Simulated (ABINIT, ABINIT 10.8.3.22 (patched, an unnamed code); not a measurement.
# How the form of the self-energy moves the gap of LaAlH6 (R-3m)

Wanted: the gap of LaAlH6 (R-3m) under several approximations, with cost.

Calculated with ABINIT 10.8.3.22 (patched build); PBEsol and many-body steps on it, plane waves.

Report form: the programs' logs are mostly left out.

## (1) Set-up

Symmetry: R-3m, No. 166, trigonal system. Conventional cell: a = 6.516 Å, b = 6.516 Å, c = 6.291 Å, α = 90.00°, β = 90.00°, γ = 120.00°. La has 12 H at 2.44 Å nearest. Al has 6 H at 1.72 Å nearest. Nearest to H lie 1 Al at 1.72 Å and 5 H at 2.29 to 2.44 Å and 2 La at 2.44 Å. Farther neighbours are not listed.

The cell and positions are those that the Materials Project relaxed with its own functionals (PBE, PBE+U or r2SCAN), kept fixed. Spin-orbit coupling is left out unless a step names it.

## (2) Empty states on the mesh, 2×2×2 mesh, 147 bands

This step: ABINIT 10.8.3.22 (patched build); DFT, PBEsol, plane waves, norm-conserving pseudopotentials.

The sums over transitions need many empty states on a uniform mesh; this step solves for them.

File run.abi:

```
acell 3*1.0 Angstrom
rprim 
  3.258000458606 1.881007441796 2.097130288200
  -3.258000458606 1.881007441796 2.097130288200
  -0.000000000000 -3.762014883593 2.097130288200
ntypat 3
znucl 57 13 1
natom 8
typat 1 2 3 3 3 3 3 3
xred 
  0.500000000000 0.500000000000 0.500000000000
  0.000000000000 0.000000000000 0.000000000000
  0.939950120000 0.291822870000 0.291822870000
  0.291822870000 0.939950120000 0.291822870000
  0.291822870000 0.291822870000 0.939950120000
  0.060049880000 0.708177130000 0.708177130000
  0.708177130000 0.060049880000 0.708177130000
  0.708177130000 0.708177130000 0.060049880000
pp_dirpath "pseudos"
pseudos "La.upf, Al.upf, H.upf"
ecut 50
ngkpt 2 2 2
nshiftk 1
shiftk 0 0 0
kptopt 1
chksymbreak 0
iscf -2
irdden 1
istwfk *1
nband 147
nbdbuf 12
tolwfr 1e-09
nstep 60
prtvol 0
indata_prefix "in"
outdata_prefix "out"
tmpdata_prefix "tmp"
```

Run with:

```bash
$ abinit run.abi > log
```

Run time: 2.9 min. Hardware: 1 MPI rank of Arm Neoverse V1, shared host; peak memory 0.16 GiB.

Numbers from this step:

* gap: 2.302 eV
* k of the valence top: 0.5, 0, 0
* k of the conduction bottom: 0, 0, 0
* least direct gap: 3.039 eV
* k points computed: 4
* lowest point of the top converged band, above the valence top: 68.1248 eV

On this mesh the gap is 2.302 eV.

The density comes from a self-consistent run that is not shown.

## (3) Screening, 2×2×2 mesh, 61 bands, screening to 114.3 eV

The RPA dielectric matrix is built and inverted for each q.

This step: RPA screening on PBEsol, plane waves, norm-conserving pseudopotentials.

Changes to run.abi since step 2:

```diff
@@ -26,10 +26,11 @@
 chksymbreak 0
-iscf -2
-irdden 1
 istwfk *1
-nband 147
-nbdbuf 12
-tolwfr 1e-09
-nstep 60
-prtvol 0
+occopt 1
+irdwfk 1
+optdriver 3
+nband 61
+ecuteps 4.2
+inclvkb 2
+awtr 1
+symchi 1
 indata_prefix "in"
```

Run with:

```bash
$ abinit run.abi > log
```

It took 21 s on 1 MPI rank; peak memory 0.4 GiB.

This step gave:

```
ε∞ with local fields, on this mesh, along the program's q direction : 8.105
the same without local fields                                       : 8.993
plasma frequency                                                    : 18.91 eV
plane waves in the screening matrix                                 : 213
```

Local fields lower ε∞ by 10 %. On a Γ-centred mesh this coarse the value itself is usually too large, while a short band sum pulls it down.

## (4) G0W0, Godby-Needs plasmon pole

The self-energy is evaluated for the states that the input lists, and the levels follow from it, in one-shot runs by the linearised quasiparticle equation.

This step: G0W0 on PBEsol, plane waves, norm-conserving pseudopotentials.

Changes to run.abi since step 3:

```diff
@@ -29,8 +29,19 @@
 irdwfk 1
-optdriver 3
+optdriver 4
 nband 61
+gwcalctyp 0
+ecutsigx 50
+symsigma 1
+nkptgw 3
+kptgw 
+  0.5000000000 0.0000000000 0.0000000000
+  0.0000000000 0.0000000000 0.0000000000
+  0.5000000000 0.5000000000 0.0000000000
+bdgw 
+  9 12
+  8 12
+  9 12
 ecuteps 4.2
-inclvkb 2
-awtr 1
-symchi 1
+irdscr 1
+ppmodel 1
 indata_prefix "in"
```

Run with:

```bash
$ abinit run.abi > log
```

Run time: 15 s. Hardware: 1 MPI rank; peak memory 0.3 GiB.

Numbers from this step:

| Quantity | Value |
| --- | --- |
| G0W0 gap on the points computed | 3.303 eV |
| starting gap on the mesh | 2.302 eV |
| k of the valence top | 0.5, 0, 0 |
| k of the conduction bottom | 0.5, 0.5, 0 |
| Z at the valence top | 0.78 |
| Z at the conduction bottom | 0.806 |
| least direct G0W0 gap on the computed points | 3.977 eV |

The gap on the mesh goes from 2.30 eV to 3.30 eV, a correction of +1.00 eV.

## (5) G0W0, Hybertsen-Louie plasmon pole

Changes to run.abi since step 4:

```diff
@@ -45,3 +45,3 @@
 irdscr 1
-ppmodel 1
+ppmodel 2
 indata_prefix "in"
```

Run with:

```bash
$ abinit run.abi > log
```

The job ended after 15 s (1 MPI rank; peak memory 0.3 GiB).

This step gave:

```
G0W0 gap on the points computed              : 3.411 eV
starting gap on the mesh                     : 2.302 eV
k of the valence top                         : 0.5, 0, 0
k of the conduction bottom                   : 0.5, 0.5, 0
Z at the valence top                         : 0.811
Z at the conduction bottom                   : 0.83
least direct G0W0 gap on the computed points : 4.112 eV
```

Against G0W0 in ABINIT (2×2×2 mesh, 61 bands, screening to 114.3 eV, Godby-Needs plasmon pole), the gap moves by +0.108 eV.

## (6) G0W0, von der Linden-Horsch plasmon pole

Changes to run.abi since step 5:

```diff
@@ -45,3 +45,3 @@
 irdscr 1
-ppmodel 2
+ppmodel 3
 indata_prefix "in"
```

Run with:

```bash
$ abinit run.abi > log
```

Elapsed: 8.8 s, on 1 MPI rank; peak memory 0.29 GiB.

Numbers from this step:

```
G0W0 gap on the points computed              : 3.359 eV
starting gap on the mesh                     : 2.302 eV
k of the valence top                         : 0.5, 0, 0
k of the conduction bottom                   : 0.5, 0.5, 0
least direct G0W0 gap on the computed points : 4.049 eV
```

Against G0W0 in ABINIT (2×2×2 mesh, 61 bands, screening to 114.3 eV, Godby-Needs plasmon pole), the gap moves by +0.056 eV.

## (7) One-shot Hartree-Fock

This step: one-shot Hartree-Fock on PBEsol, plane waves, norm-conserving pseudopotentials.

Changes to run.abi since step 6:

```diff
@@ -30,4 +30,4 @@
 optdriver 4
-nband 61
-gwcalctyp 0
+nband 14
+gwcalctyp 5
 ecutsigx 50
@@ -43,5 +43,4 @@
   9 12
-ecuteps 4.2
-irdscr 1
-ppmodel 3
+ixc_sigma 40
+fftgw 31
 indata_prefix "in"
```

Run with:

```bash
$ abinit run.abi > log
```

It took 4.8 s on 1 MPI rank; peak memory 0.22 GiB.

This step gave:

```yaml
quasiparticle_gap_on_the_points_computed: 9.539 eV
starting_gap_on_the_mesh: 2.302 eV
k_of_the_valence_top: 0.5, 0, 0
k_of_the_conduction_bottom: 0, 0, 0
least_direct_quasiparticle_gap_on_the_computed_points: 10.41 eV
```

Against G0W0 in ABINIT (2×2×2 mesh, 61 bands, screening to 114.3 eV, Godby-Needs plasmon pole), the gap moves by +6.236 eV.

## (8) Screening, 2×2×2 mesh, 61 bands, screening to 114.3 eV

This step: RPA screening on PBEsol, plane waves, norm-conserving pseudopotentials.

Changes to run.abi since step 7:

```diff
@@ -29,18 +29,14 @@
 irdwfk 1
-optdriver 4
-nband 14
-gwcalctyp 5
-ecutsigx 50
-symsigma 1
-nkptgw 3
-kptgw 
-  0.5000000000 0.0000000000 0.0000000000
-  0.0000000000 0.0000000000 0.0000000000
-  0.5000000000 0.5000000000 0.0000000000
-bdgw 
-  9 12
-  8 12
-  9 12
-ixc_sigma 40
-fftgw 31
+optdriver 3
+nband 61
+ecuteps 4.2
+inclvkb 2
+awtr 1
+symchi 1
+gwcalctyp 2
+nfreqre 16
+freqremax 40 eV
+nfreqim 8
+spmeth 1
+nomegasf 120
 indata_prefix "in"
```

Run with:

```bash
$ abinit run.abi > log
```

Run time: 23 s. Hardware: 1 MPI rank; peak memory 0.5 GiB.

Numbers from this step:

| Item | Value |
| --- | --- |
| ε∞ with local fields, on this mesh, along the program's q direction | 8.144 |
| the same without local fields | 9.041 |
| plasma frequency | 18.91 eV |
| plane waves in the screening matrix | 213 |

## (9) G0W0, contour deformation

This step: G0W0 on PBEsol, plane waves, norm-conserving pseudopotentials.

Changes to run.abi since step 8:

```diff
@@ -29,14 +29,18 @@
 irdwfk 1
-optdriver 3
+optdriver 4
 nband 61
+gwcalctyp 2
+ecutsigx 50
+symsigma 1
+nkptgw 3
+kptgw 
+  0.5000000000 0.0000000000 0.0000000000
+  0.0000000000 0.0000000000 0.0000000000
+  0.5000000000 0.5000000000 0.0000000000
+bdgw 
+  9 12
+  8 12
+  9 12
 ecuteps 4.2
-inclvkb 2
-awtr 1
-symchi 1
-gwcalctyp 2
-nfreqre 16
-freqremax 40 eV
-nfreqim 8
-spmeth 1
-nomegasf 120
+irdscr 1
 indata_prefix "in"
```

Run with:

```bash
$ abinit run.abi > log
```

Wall time 11 s (1 MPI rank); peak memory 0.37 GiB.

This step gave:

* G0W0 gap on the points computed: 3.298 eV
* starting gap on the mesh: 2.302 eV
* k of the valence top: 0.5, 0, 0
* k of the conduction bottom: 0.5, 0.5, 0
* least direct G0W0 gap on the computed points: 3.964 eV

Against G0W0 in ABINIT (2×2×2 mesh, 61 bands, screening to 114.3 eV, Godby-Needs plasmon pole), the gap moves by −0.005 eV.

## (10) Side by side

Times are wall times on 1 MPI rank of Arm Neoverse V1, shared host, good to a factor of about two. A run's time includes the screening step that it read.

```
                                     run   mesh  bands  screening cutoff (eV)  DFT gap (eV)  gap on the mesh (eV)  direct (eV)  ε∞ used   time
          G0W0, Godby-Needs plasmon pole  2×2×2     61                  114.3         2.302                 3.303        3.977     8.10   36 s
      G0W0, Hybertsen-Louie plasmon pole  2×2×2     61                  114.3         2.302                 3.411        4.112     8.10   36 s
G0W0, von der Linden-Horsch plasmon pole  2×2×2     61                  114.3         2.302                 3.359        4.049     8.10   30 s
                   one-shot Hartree-Fock  2×2×2      -                      -         2.302                 9.539       10.412        -  4.8 s
               G0W0, contour deformation  2×2×2     61                  114.3         2.302                 3.298        3.964     8.14   35 s
```

## (11) What came out

```yaml
g0w0_godby_needs_plasmon_pole: 3.303 eV
g0w0_hybertsen_louie_plasmon_pole: 3.411 eV
g0w0_von_der_linden_horsch_plasmon_pole: 3.359 eV
one_shot_hartree_fock: 9.539 eV
g0w0_contour_deformation: 3.298 eV
known_limits: not at the basis limit; no spin-orbit coupling; coarse k mesh
```

In words: G0W0, Hybertsen-Louie plasmon pole: +0.108 eV against G0W0, Godby-Needs plasmon pole. G0W0, von der Linden-Horsch plasmon pole: +0.056 eV against G0W0, Godby-Needs plasmon pole. One-shot Hartree-Fock: +6.236 eV against G0W0, Godby-Needs plasmon pole. G0W0, contour deformation: −0.005 eV against G0W0, Godby-Needs plasmon pole. Bare exchange alone opens the gap to 9.54 eV; against G0W0, correlation takes back 6.24 eV. Bands and cutoff are finite, so the gap is not at the basis limit. The miss can reach some tenths of an eV and take either sign; the mesh is an error of its own. In the G0W0 runs levels were corrected at 3 k points alone, so a gap called «on the mesh» is the least over those, and an edge elsewhere would be missed. The 2×2×2 mesh is coarse for this cell, which bears on the long-range parts of exchange and screening. The many-body steps are scalar-relativistic: spin-orbit coupling is not in them.

[Paths, hosts, dates, memory and timing lines, banners, echoed tables and standing remarks are left out of the program output.]

[Logs are printed without paths, hosts, clocks, repeated set-up lines and the standing remarks that a program may print on its own settings, such as how far it seeks lower states.]

[Runs of the session that timed out or met a known fault of the program may be left out.]

[Hosts, paths, dates, database ids (printed as entryN), source tags and the programs' standing remarks are cut or masked in the printed files.]

[G0W0 gaps are taken among the corrected bands and points alone; a level outside them can change the order at an edge.]

[Where the unnamed code stands beside ABINIT at settings called matched, ABINIT's density can come from a denser mesh and the files from another edition; pairs whose starting gaps differed by over 0.03 eV were left out, so agreement reads better than it is.]
